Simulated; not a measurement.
## Magnetic state of MnHg from several starts

Wanted: the moments of MnHg and the energy of each order that was tried.

Program: an electronic-structure code. Level of theory: PBEsol; plane-wave spin-polarised DFT, collinear, default PAW files, self-consistent single point. Results are calculated unless marked as measured.

Report form: the programs' logs are mostly left out.

## 1. The starting structure

Symmetry: P4/mmm, No. 123, tetragonal system. The conventional cell has a = 3.288 Å, b = 3.288 Å, c = 3.313 Å, α = 90.00°, β = 90.00°, γ = 90.00°. Mn has 8 Hg at 2.85 Å nearest. Nearest to Hg lie 8 Mn at 2.85 Å. Farther neighbours are not listed.

Coordinates:

```cif
data_structure
_symmetry_space_group_name_H-M 'P 1'
_symmetry_Int_Tables_number 1
_cell_length_a 3.2880
_cell_length_b 3.2880
_cell_length_c 3.3130
_cell_angle_alpha 90.000
_cell_angle_beta 90.000
_cell_angle_gamma 90.000
_cell_volume 35.82
loop_
_atom_site_label
_atom_site_type_symbol
_atom_site_fract_x
_atom_site_fract_y
_atom_site_fract_z
_atom_site_occupancy
Mn1 Mn 0.50000 0.50000 0.50000 1
Hg2 Hg 0.00000 0.00000 0.00000 1
```

## 2. Start 1: ferro +

The first start has every moment pointing the same way.

input.yaml reads:

```yaml
crystal:
  lattice:
    - [3.288, 0.0, 0.0]
    - [0.0, 3.288, 0.0]
    - [0.0, 0.0, 3.313]
  atoms:
    - { symbol: Mn, position: [0.5, 0.5, 0.5], spin: 3.5 }
    - { symbol: Hg, position: [0.0, 0.0, 0.0] }
magnetization:
  spin_polarized: true
kpoints:
  mp_grid: { grid: [12, 12, 12] }
hamiltonian:
  xc: pbesol
scf:
  occupations: { method: fermi_dirac, width: 0.1 }
  lower_state_search: "off"
checkpoint:
  write: ground.run
  compress: false
  write_wavefunctions: false
  write_every: 100000
```

On the command line:

```console
> dft run input.yaml --threads 2 --pin off --max-ram 5120MiB --backend cpu --events-out ev --progress --plain --runs-dir out
```

Elapsed: 8.8 s, on 2 threads of Arm Neoverse V2, shared host; peak memory 0.48 GiB.

Site moment by atom:

```csv
atom,site moment (μB)
Mn1,3.80
Hg2,-0.02
```

The run ends ferromagnetic, with moments up to 3.80 μB.

## 3. Order 2, typed as antiferro q=(1/2,1/2,1/2) +−

Wavevectors q are in fractions of the reciprocal vectors of the first cell as typed.

Now an order with opposed moments, at the same cutoff and smearing.

This order needs a doubled cell of 4 atoms.

input.yaml, the sections that differ from step 2:

```yaml
crystal:
  lattice:
    - [6.576, 0.0, 0.0]
    - [3.288, 3.288, 0.0]
    - [3.288, 0.0, 3.313]
  atoms:
    - { symbol: Mn, position: [0.75, 0.5, 0.5], spin: 3.5 }
    - { symbol: Mn, position: [0.25, 0.5, 0.5], spin: -3.5 }
    - { symbol: Hg, position: [0.0, 0.0, 0.0] }
    - { symbol: Hg, position: [0.5, 0.0, 0.0] }
kpoints:
  mp_grid: { grid: [6, 12, 12] }
# magnetization, hamiltonian, scf, checkpoint: as in step 2
```

Wall time 17 s (2 threads); peak memory 0.67 GiB.

Site moment by atom:

```
atom  site moment (μB)
 Mn1              3.84
 Mn2             -3.84
 Hg3              0.00
 Hg4              0.00
```

The run ends antiferromagnetic, with moments up to 3.84 μB, 50.1 meV an atom below the first run in free energy.

## 4. Start 3: antiferro q=(1/2,1/2,0) +−

The density is converged from the given moments; the state reached depends on that start.

This order needs a doubled cell of 4 atoms.

This run holds the same structure in another cell (c 4.668 → 3.313 Å, α 60.1 → 90.0°, β 45.2 → 90.0°).

input.yaml, the sections that differ from step 3:

```yaml
crystal:
  lattice:
    - [6.576, 0.0, 0.0]
    - [3.288, 3.288, 0.0]
    - [0.0, 0.0, 3.313]
  atoms:
    - { symbol: Mn, position: [0.0, 0.5, 0.5], spin: 3.5 }
    - { symbol: Mn, position: [0.5, 0.5, 0.5], spin: -3.5 }
    - { symbol: Hg, position: [0.0, 0.0, 0.0] }
    - { symbol: Hg, position: [0.5, 0.0, 0.0] }
# magnetization, kpoints, hamiltonian, scf, checkpoint: as in step 3
```

It took 17 s on 2 threads; peak memory 0.72 GiB; 34 s of CPU time.

Site moment by atom:

```csv
atom,site moment (μB)
Mn1,3.84
Mn2,-3.84
Hg3,0.00
Hg4,0.00
```

The run ends antiferromagnetic, with moments up to 3.84 μB, 32.3 meV an atom above the first run in free energy.

## 5. Order 4, typed as antiferro q=(0,1/2,1/2) +−

A self-consistent run from these starting moments shows which magnetic state they lead to.

This order needs a doubled cell of 4 atoms.

This run holds the same structure in another cell (a 6.576 → 3.288 Å, b 4.650 → 6.576 Å, c 3.313 → 4.668 Å, α 90.0 → 45.2°, γ 45.0 → 90.0°).

input.yaml, the sections that differ from step 4:

```yaml
crystal:
  lattice:
    - [3.288, 0.0, 0.0]
    - [0.0, 6.576, 0.0]
    - [0.0, 3.288, 3.313]
  atoms:
    - { symbol: Mn, position: [0.5, 0.0, 0.5], spin: 3.5 }
    - { symbol: Mn, position: [0.5, 0.5, 0.5], spin: -3.5 }
    - { symbol: Hg, position: [0.0, 0.0, 0.0] }
    - { symbol: Hg, position: [0.0, 0.5, 0.0] }
kpoints:
  mp_grid: { grid: [12, 6, 12] }
# magnetization, hamiltonian, scf, checkpoint: as in step 4
```

The job ended after 27 s (2 threads; peak memory 0.93 GiB).

The run ends antiferromagnetic, with moments up to 3.83 μB, 31.6 meV an atom above the first run in free energy.

## 6. Run 5 (antiferro q=(0,0,1/2) +−)

This order needs a doubled cell of 4 atoms.

This run holds the same structure in another cell (b 6.576 → 3.288 Å, c 4.668 → 6.626 Å, α 45.2 → 90.0°).

input.yaml, the sections that differ from step 5:

```yaml
crystal:
  lattice:
    - [3.288, 0.0, 0.0]
    - [0.0, 3.288, 0.0]
    - [0.0, 0.0, 6.626]
  atoms:
    - { symbol: Mn, position: [0.5, 0.5, 0.25], spin: 3.5 }
    - { symbol: Mn, position: [0.5, 0.5, 0.75], spin: -3.5 }
    - { symbol: Hg, position: [0.0, 0.0, 0.0] }
    - { symbol: Hg, position: [0.0, 0.0, 0.5] }
kpoints:
  mp_grid: { grid: [12, 12, 6] }
# magnetization, hamiltonian, scf, checkpoint: as in step 5
```

The job ended after 17 s (2 threads; peak memory 0.71 GiB).

The run ends antiferromagnetic, with moments up to 3.82 μB, 22.8 meV an atom below the first run in free energy.

## 7. The states side by side

Lowest of the starts tried; no proof of the ground state. Ranking, by row:

| typed order | final state | order kept | energy over the lowest (meV an atom) | energy (meV a magnetic atom) | largest moment (μB) | net moment (μB a cell) | atoms |
| --- | --- | --- | --- | --- | --- | --- | --- |
| antiferro q=(1/2,1/2,1/2) +- | antiferromagnetic | yes | 0 | 0 | 3.839 | 0 | 4 |
| antiferro q=(0,0,1/2) +- | antiferromagnetic | yes | 27.31 | 54.63 | 3.821 | 0 | 4 |
| ferro + | ferromagnetic | yes | 50.12 | 100.2 | 3.805 | 3.846 | 2 |
| antiferro q=(0,1/2,1/2) +- | antiferromagnetic | yes | 81.74 | 163.5 | 3.834 | 0 | 4 |
| antiferro q=(1/2,1/2,0) +- | antiferromagnetic | yes | 82.43 | 164.9 | 3.836 | 0 | 4 |

## 8. Do the couplings give these energies?

Couplings from a run on the lowest state (constrained moments), the nearest shells, then any above a tenth of the largest J:

```
 pair  distance (Å)  mean J (meV)  range within the shell (meV)
Mn–Mn          3.29          6.77                             0
Mn–Mn          3.31          6.28                             0
Mn–Mn          4.65          9.37                             0
Mn–Mn          4.67          9.27                             0
Mn–Mn          5.71         -6.47                             0
Mn–Mn          6.58          1.17                             0
Mn–Mn          6.63          1.07                             0
Mn–Mn          7.35          1.27                             0
Mn–Mn          7.36          1.13                             0
Mn–Mn          7.40          1.08                             0
Mn–Mn          8.06         -1.20                             0
Mn–Mn          8.09         -1.10                             0
```

With E = −Σ J e·e over ordered pairs, summed pair by pair out to 11.88 Å, the orders cost (meV a magnetic atom):

| typed order | self-consistent | from the couplings |
| --- | --- | --- |
| antiferro q=(1/2,1/2,1/2) +- | 0.0 | 0.0 |
| antiferro q=(0,0,1/2) +- | 54.6 | 32.9 |
| ferro + | 100.2 | -17.6 |
| antiferro q=(0,1/2,1/2) +- | 163.5 | 171.3 |
| antiferro q=(1/2,1/2,0) +- | 164.9 | 168.9 |

## 9. What came out

* lowest state found: antiferromagnetic (typed antiferro q=(1/2,1/2,1/2) +−)
* largest site moment in that state: 3.84 μB
* net moment a cell in that state: 0 μB
* next state: antiferromagnetic, 54.6 meV a magnetic atom higher

What this shows: Of the runs that finished, the antiferromagnetic state from the start «antiferro q=(1/2,1/2,1/2) +−» lies lowest, with moments up to 3.84 μB, 55 meV a magnetic atom below the next, another antiferromagnetic state. The moments on Mn change by no more than 1 % between the orders, so they keep their size. A coupling run on the lowest state with moments reads a negative rotation (-59 meV a cell at q = (0.00, 0.00, 0.25) of its cell, a point of a coarse mesh), so another order, collinear or not, may lie lower; for orders in the ranking the self-consistent energies outweigh this reading. The couplings rank the orders otherwise than the self-consistent runs; why was not tested.

What this leaves open: Only free energies at a smearing of 0.1 eV are compared; with states at the Fermi level the differences shift at zero width. Only 5 distinct end states were reached, which is no proof of the ground state: further patterns and wavevectors are not in the ranking. The cell is a database entry; whether it is the phase that this substance takes at low temperature was not checked, so the results belong to this structure alone. The program's own search for lower states was off in the run that this rests on.

[Logs and program files are shortened in this print: banners, set-up blocks, solver, clock and traceback lines can be left out without a mark of their own.]

[Logs are printed without paths, hosts, clocks, repeated set-up lines and the standing remarks that a program may print on its own settings, such as how far it seeks lower states.]

[Hosts, paths, dates, database ids (printed as entryN), source tags and the programs' standing remarks are cut or masked in the printed files.]

[Where a cell is said to come from a database of computed structures, the database is the Materials Project.]
